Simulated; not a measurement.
# Mn_Ca (−1) in a 54-atom cell of CaO (Fm-3m), part 2 of 2

How does the lattice of CaO (Fm-3m) respond to Mn_Ca at charge −1, and which states lie at the filling edge? The model is a cell of 54 host atoms with 1 Ca taken out and 1 Mn put in.

Plane-wave PAW DFT, r2SCAN; relaxation and single points of a defect supercell at fixed charge in a uniform background.

So far: Set-up; Relaxation, r2SCAN.

## (3) Single point

Level of this step: plane-wave PAW DFT, r2SCAN; single point of a charged defect supercell on the structure relaxed with r2SCAN; PAW set soft_1.

Defect states can disperse in a cell of this size, so the energy is taken again at a 2×2×2 shifted mesh, on the relaxed structure. This run also reports how far each state near the gap is spread.

The sampling is now a 2×2×2 shifted mesh.

qm1.point/input.yaml reads:

```yaml
crystal:
  checkpoint: "../qm1.relax.run"
  host: checkpoint
total_charge: -1
basis:
  ecutwfc: 500
  xc_grid: 2
hamiltonian:
  xc: r2scan
  pseudopotentials: { kind: paw, paw: { folder: soft_1 } }
kpoints:
  mp_grid: { grid: [2, 2, 2], shift: [0.5, 0.5, 0.5] }
scf:
  occupations: { method: fermi_dirac, width: 0.01 }
  max_iter: 80
output:
  forces: true
  eigenvalues: true
  charged_corrections:
    epsilon: 3.85
    static_epsilon: 16.67
    defect_position: [0.666667, 0.666667, 0.333333]
  eigenstates: { localisation: true }
  populations: true
  band_densities: [{ bands: [v1, v1] }, { bands: [c1, c1] }]
  write_density: true
  write_potential: true
  volumetric_format: npy
checkpoint:
  read: "../qm1.relax.run"
  write: "../qm1.point.run"
  compress: false
  write_wavefunctions: false
  write_every: 100000
```

Command:

```bash
$ dft run input.yaml --threads 4 --pin off --max-ram 15073MiB --backend cpu --events-out ev --progress --plain --runs-dir out
```

Numbers of over 12 decimals in the logs are rounded to 6 here.

Output:

```text
[...]
crystal.checkpoint: the structure is that of <dir>, a `relax` run, at its step 5: its result, under r2scan at a charge of -1 e; 54 atoms read, 0 with a starting moment; crystal.structure_sha256 for this input is
[...]
Crystal: 54 atoms, lattice volume = 744.345 Å³
Basis set: ecut = 500 eV, 18883 PW (Γ), exchange–correlation on 150×150×150 points (8 copies of the dense FFT grid, shifted against one another)
Bands: 273, of which v1, the nominal top of the filled ones, is band 219 counted from 1 (218 counted from 0)
Symmetry: 1 space group operations
[...]
k-points: 4 of 8 (time reversal used)
[...]
Stability of the state it starts from, as read at its close in the unpolarized treatment: not read negative (Ritz values of 1 − χ₀K, real part plus size of imaginary part, from 1.0 to 1.4, by its mixing steps under no symmetry)
[...]
SCF iter   9: F=-66706.040237 eV  HF=-66706.040237 eV  |F-HF|=4.37e-11  |Δ(HF+E_count)|=   5.65e-9  Δρ=2.72e-7  dr2=4.43e-10  dr2_τ=4.63e-11  ethr=2.28e-11  ⟨swp⟩=8.0  Hψ=5360  notcnv=0
SCF 1 converged in 9 iterations: F = -66706.040237 eV  dr2 = 4.43e-10
[...]
SCF converged after 9 iterations
Free energy (F): -66706.040237 eV
[...]
Internal energy: -66706.040237 eV  (E = F + TS)
E sigma→0 (E₀):  -66706.040237 eV
Fermi energy:    11.318456 eV
[...]
--- Forces (eV/Å), atoms counted from 1 ---
  atom   1  Ca     0.00929968     0.00605722    -0.01710225
  atom   2  O     -0.00107072     0.00191136     0.00581190
  [... 10 atoms left out ...]
  atom  13  Ca     0.01652218     0.00040516    -0.01738604
  [... 14 atoms left out ...]
  atom  28  O      0.01094745     0.01393764    -0.04411523
  [... 3 atoms left out ...]
  atom  32  O      0.00474965    -0.04516376     0.01254553
  [... 1 atom left out ...]
  atom  34  O      0.04388227     0.00041310    -0.01082011
  [... 2 atoms left out ...]
  atom  37  Ca    -0.00024122     0.01894774    -0.01770759
  [... 6 atoms left out ...]
  atom  44  O     -0.04527666     0.00089254     0.01005437
  [... 1 atom left out ...]
  atom  46  O     -0.00246268     0.04481636    -0.01365985
  [... 2 atoms left out ...]
  atom  49  Ca     0.01011246     0.00971418    -0.00114181
  atom  50  O     -0.00826273    -0.01294303     0.04363237
  atom  51  Mn     0.00168426     0.00082751    -0.00182571
  [... 3 atoms left out ...]
  max |Σ_I F_I| component: 2.58e-2 eV/Å
--- Charged-cell corrections in eV (Makov–Payne, q = -1.000 e, ε = 3.850 of the electrons, 16.670 with the ions) ---
[...]
E_corr1          = +0.595995  (monopole, q²α_M/2εL)
  F Makov-Payne    = n/a  (the rows are of the electrons' constant alone; dft place-levels tells what screens the charge)
[...]
--- Band table (eV) ---
[...]
[... further k-points left out ...]
--- Löwdin populations: 54 sites ---
  site symbol       q [e]
     0     Ca      8.3381
     1      O      7.3697
  [... 10 atoms left out ...]
    12     Ca      8.3348
  [... 14 atoms left out ...]
    27      O      7.3092
  [... 3 atoms left out ...]
    31      O      7.3091
  [... 1 atom left out ...]
    33      O      7.3092
  [... 2 atoms left out ...]
    36     Ca      8.3348
  [... 6 atoms left out ...]
    43      O      7.3090
  [... 1 atom left out ...]
    45      O      7.3092
  [... 2 atoms left out ...]
    48     Ca      8.3347
    49      O      7.3091
    50     Mn     14.4275
  [... 3 atoms left out ...]
  spilling = 0.018676 (of n_electrons = 438.000000)
--- Band densities, each state counted as filled ---
  window                                       electrons  max residual (eV)  cut levels
  bands: [v1, v1]                               2.000000             2.1e-9           4
  bands: [c1, c1]                               2.000000             2.5e-4           1
```

The job ended after 97 s (4 threads of Arm Neoverse V2, shared host; peak memory 4.8 GiB).

The column dr2 measures how far the density is from self-consistency, as an energy; F and HF (Harris–Foulkes) agree once it is small.

Under r2SCAN at a 2×2×2 shifted mesh the largest force component on this structure is 0.05 eV/Å.

States next to the filling edge at the first k-point, on the run's own zero (eigenstates.tsv). The participation number counts the atoms that a state is spread over, of 54; bands count from 0.

| spin | band | energy (eV) | occupation | participation | largest share on | share |
| --- | --- | --- | --- | --- | --- | --- |
| both | 213 | 7.118 | 2.00 | 29.8 | O2 | 0.04 |
| both | 214 | 7.272 | 2.00 | 29.2 | O48 | 0.04 |
| both | 215 | 7.272 | 2.00 | 29.2 | O38 | 0.04 |
| both | 216 | 10.580 | 2.00 | 1.5 | Mn51 | 0.82 |
| both | 217 | 10.580 | 2.00 | 1.5 | Mn51 | 0.82 |
| both | 218 | 10.581 | 2.00 | 1.5 | Mn51 | 0.82 |
| both | 219 | 12.190 | 0.00 | 43.3 | Ca25 | 0.03 |
| both | 220 | 12.190 | 0.00 | 43.3 | Ca37 | 0.03 |
| both | 221 | 12.210 | 0.00 | 43.7 | Ca25 | 0.04 |
| both | 222 | 12.615 | 0.00 | 1.4 | Mn51 | 0.85 |
| both | 223 | 12.616 | 0.00 | 1.4 | Mn51 | 0.85 |

Under r2SCAN at the first k-point of a 2×2×2 shifted mesh, the highest filled state is spread over 1 of 54 atoms, and the lowest empty one, 1.61 eV above it, is spread over 43 of 54 atoms.

Valence electrons by atom (Löwdin), nearest atoms first, with the excess over far atoms of the same element, which can also hold differences between inequivalent host sites (the log counts sites from 0):

```
atom  distance from the centre (Å)  electrons  excess
Mn51                          0.01     14.428       -
 O44                          2.38      7.309  -0.061
 O50                          2.38      7.309  -0.061
 O32                          2.38      7.309  -0.061
 O46                          2.39      7.309  -0.060
 O34                          2.39      7.309  -0.060
 O28                          2.39      7.309  -0.060
Ca13                          3.32      8.335  -0.004
```

Smooth density of the highest filled band in the ac plane at fractional y = 0.667, through the centre, with atoms of Ca and Mn within 0.45 Å of it.

Values in Å⁻³, 13 rows by 16 columns, each cell a mean:
```
0.0 0.0 0.0 0.0 0.0 0.0 0.0 0.0 0.0 0.0 0.0 0.0 0.0 0.0 0.0 0.0
0.0 0.0 0.0 0.0 0.0 0.0 0.0 0.0 0.0 0.0 0.0 0.0 0.0 0.0 0.0 0.0
0.0 0.0 0.0 0.0 0.0 0.0 0.0 0.0 0.0 0.0 0.0 0.0 0.0 0.0 0.0 0.0
0.0 0.0 0.0 0.0 0.0 0.0 0.0 0.0 0.0 0.0 0.0 0.0 0.0 0.0 0.0 0.0
0.0 0.0 0.0 0.0 0.0 0.0 0.0 0.0 0.0 0.0 0.0 0.0 0.0 0.0 0.0 0.0
0.0 0.0 0.0 0.0 0.0 0.0 0.0 0.0 0.0 0.0 0.0 0.0 0.0 0.0 0.0 0.0
0.0 0.0 0.0 0.0 0.0 0.0 0.0 0.0 0.0 0.0 0.0 0.0 0.0 0.0 0.0 0.0
0.0 0.0 0.0 0.0 0.0 0.0 0.0 0.0 0.0 0.2 0.4 0.1 0.0 0.0 0.0 0.0
0.0 0.0 0.0 0.0 0.0 0.0 0.0 0.0 0.0 0.2 1.8 1.1 0.1 0.0 0.0 0.0
0.0 0.0 0.0 0.0 0.0 0.0 0.0 0.0 0.0 0.0 0.3 0.5 0.1 0.0 0.0 0.0
0.0 0.0 0.0 0.0 0.0 0.0 0.0 0.0 0.0 0.0 0.0 0.0 0.0 0.0 0.0 0.0
0.0 0.0 0.0 0.0 0.0 0.0 0.0 0.0 0.0 0.0 0.0 0.0 0.0 0.0 0.0 0.0
0.0 0.0 0.0 0.0 0.0 0.0 0.0 0.0 0.0 0.0 0.0 0.0 0.0 0.0 0.0 0.0
```
Columns run along a (10.2 Å), rows up along c (10.2 Å). Atoms in or near the plane, at fractional coordinates: Ca at (0.99, 0.01), Ca at (0.99, 0.33), Ca at (0.00, 0.67), Ca at (0.33, 0.00), Ca at (0.34, 0.33), Ca at (0.34, 0.66), Ca at (0.67, 0.01), Mn at (0.67, 0.33), Ca at (0.67, 0.66).

Smooth density of the lowest empty band in the ac plane at fractional y = 0.667, through the centre, with atoms of Ca and Mn within 0.45 Å of it.

Ten steps, logarithmic in the rise over the least value, from '0' (0.00 Å⁻³) to '9' (0.20 Å⁻³), each cell a mean:
```
32221122344432111233333211233
32111112233332211112232221222
22111111122222111111122111112
11111111111221111111111111111
21111111111111111111111111222
22111111222221122221111112233
33211112233322122332221112334
44321122333322112333332112334
44322122333322111233333211233
33322112233221111112333221223
22221111222210000001122211112
12211112111110000000011111211
11111112221100000110000111222
21111122332110002343100011233
32111112333210003677520001233
32211112333210002589852000223
33211111233321000368863000123
33321111223331100025653100012
22221111122222110001221000011
12211111111221111000000000011
11111122221111111110000000011
22211222332221222221110001122
33221223443321122333221111223
33321123444322112333332111233
```
Columns run along a (10.2 Å), rows up along c (10.2 Å). Atoms in or near the plane, at fractional coordinates: Ca at (0.99, 0.01), Ca at (0.99, 0.33), Ca at (0.00, 0.67), Ca at (0.33, 0.00), Ca at (0.34, 0.33), Ca at (0.34, 0.66), Ca at (0.67, 0.01), Mn at (0.67, 0.33), Ca at (0.67, 0.66).

Electrostatic potential energy in the ac plane at fractional y = 0.667, through the centre, with atoms of Ca and Mn within 0.45 Å of it. With pseudopotentials it is smooth inside the atoms' cores, unlike the true potential.

Ten even steps from '_' (-61 eV) to '@' (12 eV), each cell a mean:
```
__::++%%@@@@@@%%++..__::**%%@@@@@@%%==....==##@@@@@@%%**--
++++##%%@@@@@@@@%%**++++##%%@@@@@@@@%%**++**%%@@@@@@@@@@##
@@%%%%@@@@@@@@@@@@@@%%%%%%@@@@@@@@@@@@@@%%%%@@@@@@@@@@@@@@
@@@@@@@@@@@@@@@@@@@@@@@@@@@@@@@@@@@@@@@@@@@@@@@@@@@@@@@@@@
@@@@@@@@@@@@@@@@@@@@@@@@@@@@@@@@@@@@@@@@@@@@@@@@@@@@@@@@@@
%%@@@@@@@@@@@@%%####%%@@@@@@@@@@%%####%%@@@@@@@@@@@@%%####
--**%%@@@@@@%%**----++##@@@@@@@@%%++----**%%@@@@@@@@##==::
__::**@@@@@@@@##::____--##@@@@@@%%++____..**%%@@@@@@##--__
__..++%%@@@@@@%%++..__..**%%@@@@@@##--____==##@@@@@@@@**--
++==**%%@@@@@@@@%%**====**%%@@@@@@@@##++==++##@@@@@@@@@@##
%%%%%%@@@@@@@@@@@@@@%%%%%%@@@@@@@@@@@@%%%%%%%%@@@@@@@@@@@@
@@@@@@@@@@@@@@@@@@@@@@@@@@@@@@@@@@@@@@@@@@@@@@@@@@@@@@@@@@
@@@@@@@@@@@@@@@@@@@@@@@@@@@@@@@@@@@@@@@@@@@@@@@@@@@@@@@@@@
%%@@@@@@@@@@@@%%####%%@@@@@@@@@@@@##**##@@@@@@@@@@@@%%####
==##@@@@@@@@%%**--::==##@@@@@@@@%%==..::++%%@@@@@@%%**--::
__--##@@@@@@@@##::____--##@@@@@@%%==______++@@@@@@@@##--__
__::++%%@@@@@@%%**::__..++%%@@@@@@##--____--##@@@@@@%%**::
++++**%%@@@@@@@@%%##++==**%%@@@@@@@@%%++==++%%@@@@@@@@%%##
%%%%%%@@@@@@@@@@@@@@%%%%%%@@@@@@@@@@@@@@%%%%@@@@@@@@@@@@@@
@@@@@@@@@@@@@@@@@@@@@@@@@@@@@@@@@@@@@@@@@@@@@@@@@@@@@@@@@@
@@@@@@@@@@@@@@@@@@@@@@@@@@@@@@@@@@@@@@@@@@@@@@@@@@@@@@@@@@
%%@@@@@@@@@@%%##**##%%@@@@@@@@@@%%##**##%%@@@@@@@@@@##****
--**%%@@@@@@%%**--::==##@@@@@@@@%%==::::++%%@@@@@@%%**--..
__--##@@@@@@@@**::____==%%@@@@@@%%++..____++%%@@@@@@##--__
```
Columns run along a (10.2 Å; values clipped at the 3rd and 97th percentile), rows up along c (10.2 Å). Atoms in or near the plane, at fractional coordinates: Ca at (0.99, 0.01), Ca at (0.99, 0.33), Ca at (0.00, 0.67), Ca at (0.33, 0.00), Ca at (0.34, 0.33), Ca at (0.34, 0.66), Ca at (0.67, 0.01), Mn at (0.67, 0.33), Ca at (0.67, 0.66).

From the caveats of place-levels on the r2SCAN run of this state at a 2×2×2 shifted mesh, each cut to its opening words:

- charge −1: its alignment with the host at atomic sites is doubtful: the cell is too small to show whether the defect's potential has decayed: take a larger one

## (4) Outcome

| Item | Value |
| --- | --- |
| charge | −1 |
| total moment | none, the run has no spin polarisation |
| energy over the lowest state of this charge, uncorrected | 2.02 eV |
| energy gained in the first finished relaxation of this state as set up | 1.04 eV, from the randomly displaced start |
| largest displacement from the ideal sites | 0.06 Å |
| neighbours of Mn51 | O 2.38, O 2.38, O 2.38, O 2.38, O 2.38, O 2.38 Å |
| move of Mn51 off its site | 0.00 Å |
| highest filled state at the first k-point | spread over 1 of 54 atoms |
| lowest empty state at the first k-point | 1.61 eV above it, spread over 43 of 54 atoms |

What this shows: At charge −1 the cell relaxes by 1.04 eV from its start (a figure that depends in part on that start) in its first finished relaxation; after the last one (r2SCAN) atoms stand up to 0.06 Å from the ideal sites; at the first k-point the highest filled state is spread over 1 of 54 atoms and the lowest empty one lies 1.61 eV above it. place-levels (r2SCAN) holds charge −1 at 4 μB (lowest), 2 μB (1.56 eV over the lowest) and 0 μB (2.08 eV over the lowest), and puts (0/−1) at 4.26 eV (with band filling) above the valence top, with a gap of 4.20 eV. Another run of this charge, with another spin or start, lies 2.02 eV lower under r2SCAN at a 2×2×2 shifted mesh, so this is not the ground state. The energy fell by 1.036 eV from the randomly displaced start; against the sites as typed, Ca39 ends farthest off, by 0.06 Å, once the mean shift is taken out. Limits: r2SCAN makes the gap too small and tends to spread out bound carriers.

[Logs are printed without paths, hosts, clocks, repeated set-up lines and the standing remarks that a program may print on its own settings, such as how far it seeks lower states.]

[Hosts, paths, dates, database ids (printed as entryN), source tags and the programs' standing remarks are cut or masked in the printed files.]

[A defect's name tells the site on which it was built; relaxed atoms can leave that site.]

[For some hosts the program warned that the k-mesh of the response run may be too coarse for force constants and the static dielectric constant; such warnings are not shown here.]
